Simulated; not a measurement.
# SiO2 (P3_121):Mg_Si, thermodynamic levels from a 72-atom cell, part 2 of 2

Aim: at which Fermi levels does Mg_Si in SiO2 (P3_121) change its charge? The model is a cell of 72 host atoms with 1 Si taken out and 1 Mg put in.

Place-levels on r2SCAN runs: charge-transition levels and formation energies with image-charge correction and potential alignment at the atomic sites; PAW set soft_1.

So far: The starting structure; Charge states; place-levels, r2SCAN.

## Step 3: place-levels, r2SCAN (continued)

Levels between the charges placed, in eV above the valence top:

```
        gap (eV)  (+1/0)  (0/−1)  (−1/−2)
r2SCAN      6.60    0.22    1.15     2.34
```

Corrections by state:

```
charge  moment (μB)  image terms and alignment (eV)  band filling (eV)                               ε used  over the lowest of its charge, as the program ranks them, band filling apart (eV)
    +1          3.0                           0.301                  -  principal values (4.64, 4.64, 4.86)                                                                              0.000
     0          2.0                           0.000                  -                                    -                                                                              0.000
    −1          1.0                           0.430                  -  principal values (4.64, 4.64, 4.86)                                                                              0.000
    −2          0.0                           1.625                  -  principal values (4.64, 4.64, 4.86)                                                                              0.000
    +1          1.0                           0.301                  -  principal values (4.64, 4.64, 4.86)                                                                              0.012
     0          0.0                           0.000                  -                                    -                                                                              0.522
```

The charged structures listed were also run neutral, and place-levels reads from each pair, by the potential or the spins, how wide the charge is by which they differ; that can be the carrier of either run.

```
charge  rms radius (Å)  spread where it is widest against the cell (Å)  wide from (Å)  reading
    +1             2.2                                            1.61           1.88   narrow
    −1             2.7                                            1.43           1.48   narrow
    −2             3.5                                            2.51           1.88     wide
```

The neutral runs of these pairs need not share the spin of the lowest neutral state, and very wide values only mean spread over the cell.

From the program's caveats on the states, each cut to its opening words:

- charge +1 (3 μB): the far atoms show a dipole or second moment of the defect's charge, for which the correction takes or leaves out 0.059 eV: further moments aren't read, and [...]
- charge +1 (3 μB), +1 (1 μB): its displacements don't fall off away from the defect: farther atoms stand 0.072 Å off the host's places
- charge +1 (3 μB), 0 (2 μB), −1 (1 μB), +1 (1 μB): flagged: stability check not made
- charge 0 (2 μB): its displacements don't fall off away from the defect: farther atoms stand 0.08 Å off the host's places
- charge −1 (1 μB): its alignment with the host at atomic sites is doubtful: the mean over the far sites moves by -0.0508 eV from their farther parts to their nearer, more than [...]
- charge −1 (1 μB): its displacements don't fall off away from the defect: farther atoms stand 0.068 Å off the host's places
- charge −2: it parts from the run at its places by a charge that spreads by about 2.5 Å along one vector (1.9 Å or more is wide), by its potential at epsilon [2.49, 2.49, [...]
- charge −2: its alignment with the host at atomic sites is doubtful: the mean over the far sites moves by -0.1055 eV from their farther parts to their nearer, more than [...]
- charge −2: its displacements don't fall off away from the defect: farther atoms stand 0.074 Å off the host's places
- charge +1 (1 μB): the far atoms show a dipole or second moment of the defect's charge, for which the correction takes or leaves out 0.062 eV: further moments aren't read, and [...]
- charge 0: its displacements don't fall off away from the defect: farther atoms stand 0.071 Å off the host's places

Chemical potentials of the elements' reference phases, run alike. Formation energy by charge state (elemental references; gap 6.60 eV):

```
charge  at valence top (eV)  at conduction bottom (eV)  correction included (eV)
    +1                 7.20                      13.80                      0.30
     0                 7.42                       7.42                      0.00
    −1                 8.57                       1.97                      0.43
    −2                10.92                      -2.29                      1.62
```

| Fermi level (eV) | lowest formation energy (eV) |
| --- | --- |
| 0.00 | 7.20 |
| 0.60 | 7.42 |
| 1.20 | 7.37 |
| 1.80 | 6.77 |
| 2.40 | 6.12 |
| 3.00 | 4.92 |
| 3.60 | 3.71 |
| 4.20 | 2.51 |
| 4.80 | 1.31 |
| 5.40 | 0.11 |
| 6.00 | -1.09 |
| 6.60 | -2.29 |

## Step 4: The same at the relaxations' own k-points

The relaxations' own energies give the levels at their sampling, for comparison.

The input, levels.relax_mesh.yaml:

```yaml
host:
  run: host.relax.run
states: [qm2.relax.run, qm1_M1.relax.run, q0.relax.run, q0_M2.relax.run, qp1_M1.relax.run, qp1_M3.relax.run]
chemical_potentials:
  Si:
    energy: -639.06578
    dataset: <sha256 of the dataset>
  Mg:
    energy: -1926.407918
    dataset: "<sha256 of the dataset>"
```

Launch:

```
> dft place-levels levels.relax_mesh.yaml -- --threads 8 --pin off --max-ram 15073MiB
```

The log of the run:

```text
(+1/0) 0.224 eV above the valence edge, 6.378 eV under the conduction edge
(0/-1) 1.155 eV above the valence edge, 5.447 eV under the conduction edge
(-1/-2) 2.341 eV above the valence edge, 4.260 eV under the conduction edge
formation energy of charge +1: +7.190 eV with the Fermi level at the valence edge
formation energy of charge 0: +7.415 eV with the Fermi level at the valence edge
formation energy of charge -1: +8.569 eV with the Fermi level at the valence edge
formation energy of charge -2: +10.911 eV with the Fermi level at the valence edge
  edges by r2scan, gap 6.602 eV; the host is sampled to repeats of 14.64 Å
[... the lines on each state left out ...]
```

Run time: 0.25 s. Hardware: 8 threads of Intel Xeon Platinum 8223CL at 3.00GHz (Skylake/Cascade Lake), shared host.

Levels between neighbouring charges, in eV above the valence top:

```
                        gap (eV)  (+1/0)  (0/−1)  (−1/−2)
one point at (¼, ¼, ¼)      6.60    0.22    1.15     2.34
  a 2×2×2 shifted mesh      6.60    0.22    1.15     2.34
```

Going from one point at (¼, ¼, ¼) to a 2×2×2 shifted mesh moves the levels that carry no band-filling term by up to 0.00 eV and formation energies against the elements by up to 0.01 eV.

## Step 5: Results

| Quantity | Value |
| --- | --- |
| gap of the host | 6.60 eV (r2SCAN) |
| level (plus 1/0) | 0.22 eV above the valence top |
| level (0/minus 1) | 1.15 eV above the valence top |
| level (minus 1/minus 2) | 2.34 eV above the valence top |
| lowest of the charges placed, just above the valence top (0.02 eV) | +1 |
| lowest of the charges placed, just below the conduction bottom (0.02 eV) | −2 |
| lowest formation energy at mid-gap of the charges run, elemental references | 4.31 eV |

What this shows: Of the charges placed (−2, −1, 0 and +1), the lowest changes at 0.22 eV (+1/0), 1.15 eV (0/−1) and 2.34 eV (−1/−2) above the valence top, in a gap of 6.60 eV. (+1/0) lies nearer to a band edge than the share of the finite-size correction in it (0.30 eV), and that correction holds for a localised charge alone. Charges above +1 and below −2 were not placed, so these runs say nothing of levels that involve them. States placed: +1 at 3 μB and 1 μB; 0 at 2 μB and 0 μB; −1 at 1 μB; −2 at 0 μB. Other spin states or structures, where not listed, weren't placed. Corrections reach 1.6 eV, so the cell is small for these charges and their levels are rough. Mg is taken at its element; compounds, which aren't counted here, bound the chemical potentials and would shift these formation energies. Going from one point at (¼, ¼, ¼) to a 2×2×2 shifted mesh moves the levels that carry no band-filling term by up to 0.00 eV and formation energies against the elements by up to 0.01 eV. The program doubts the alignment of potentials for at least one state, a sign that the cell is small. Keep in mind: r2SCAN makes the gap too small and tends to spread out bound carriers; where a gas molecule sets a chemical potential or the host's formation energy, its binding is uncorrected.

[Logs are printed without paths, hosts, clocks, repeated set-up lines and the standing remarks that a program may print on its own settings, such as how far it seeks lower states.]

[Hosts, paths, dates, database ids (printed as entryN), source tags and the programs' standing remarks are cut or masked in the printed files.]

[Where a table of states has a column of steps, it counts the stored structures, which are thinned; the runs took as many ionic steps or more.]

[A defect's name tells the site on which it was built; relaxed atoms can leave that site.]

[For some hosts the program warned that the k-mesh of the response run may be too coarse for force constants and the static dielectric constant; such warnings are not shown here.]
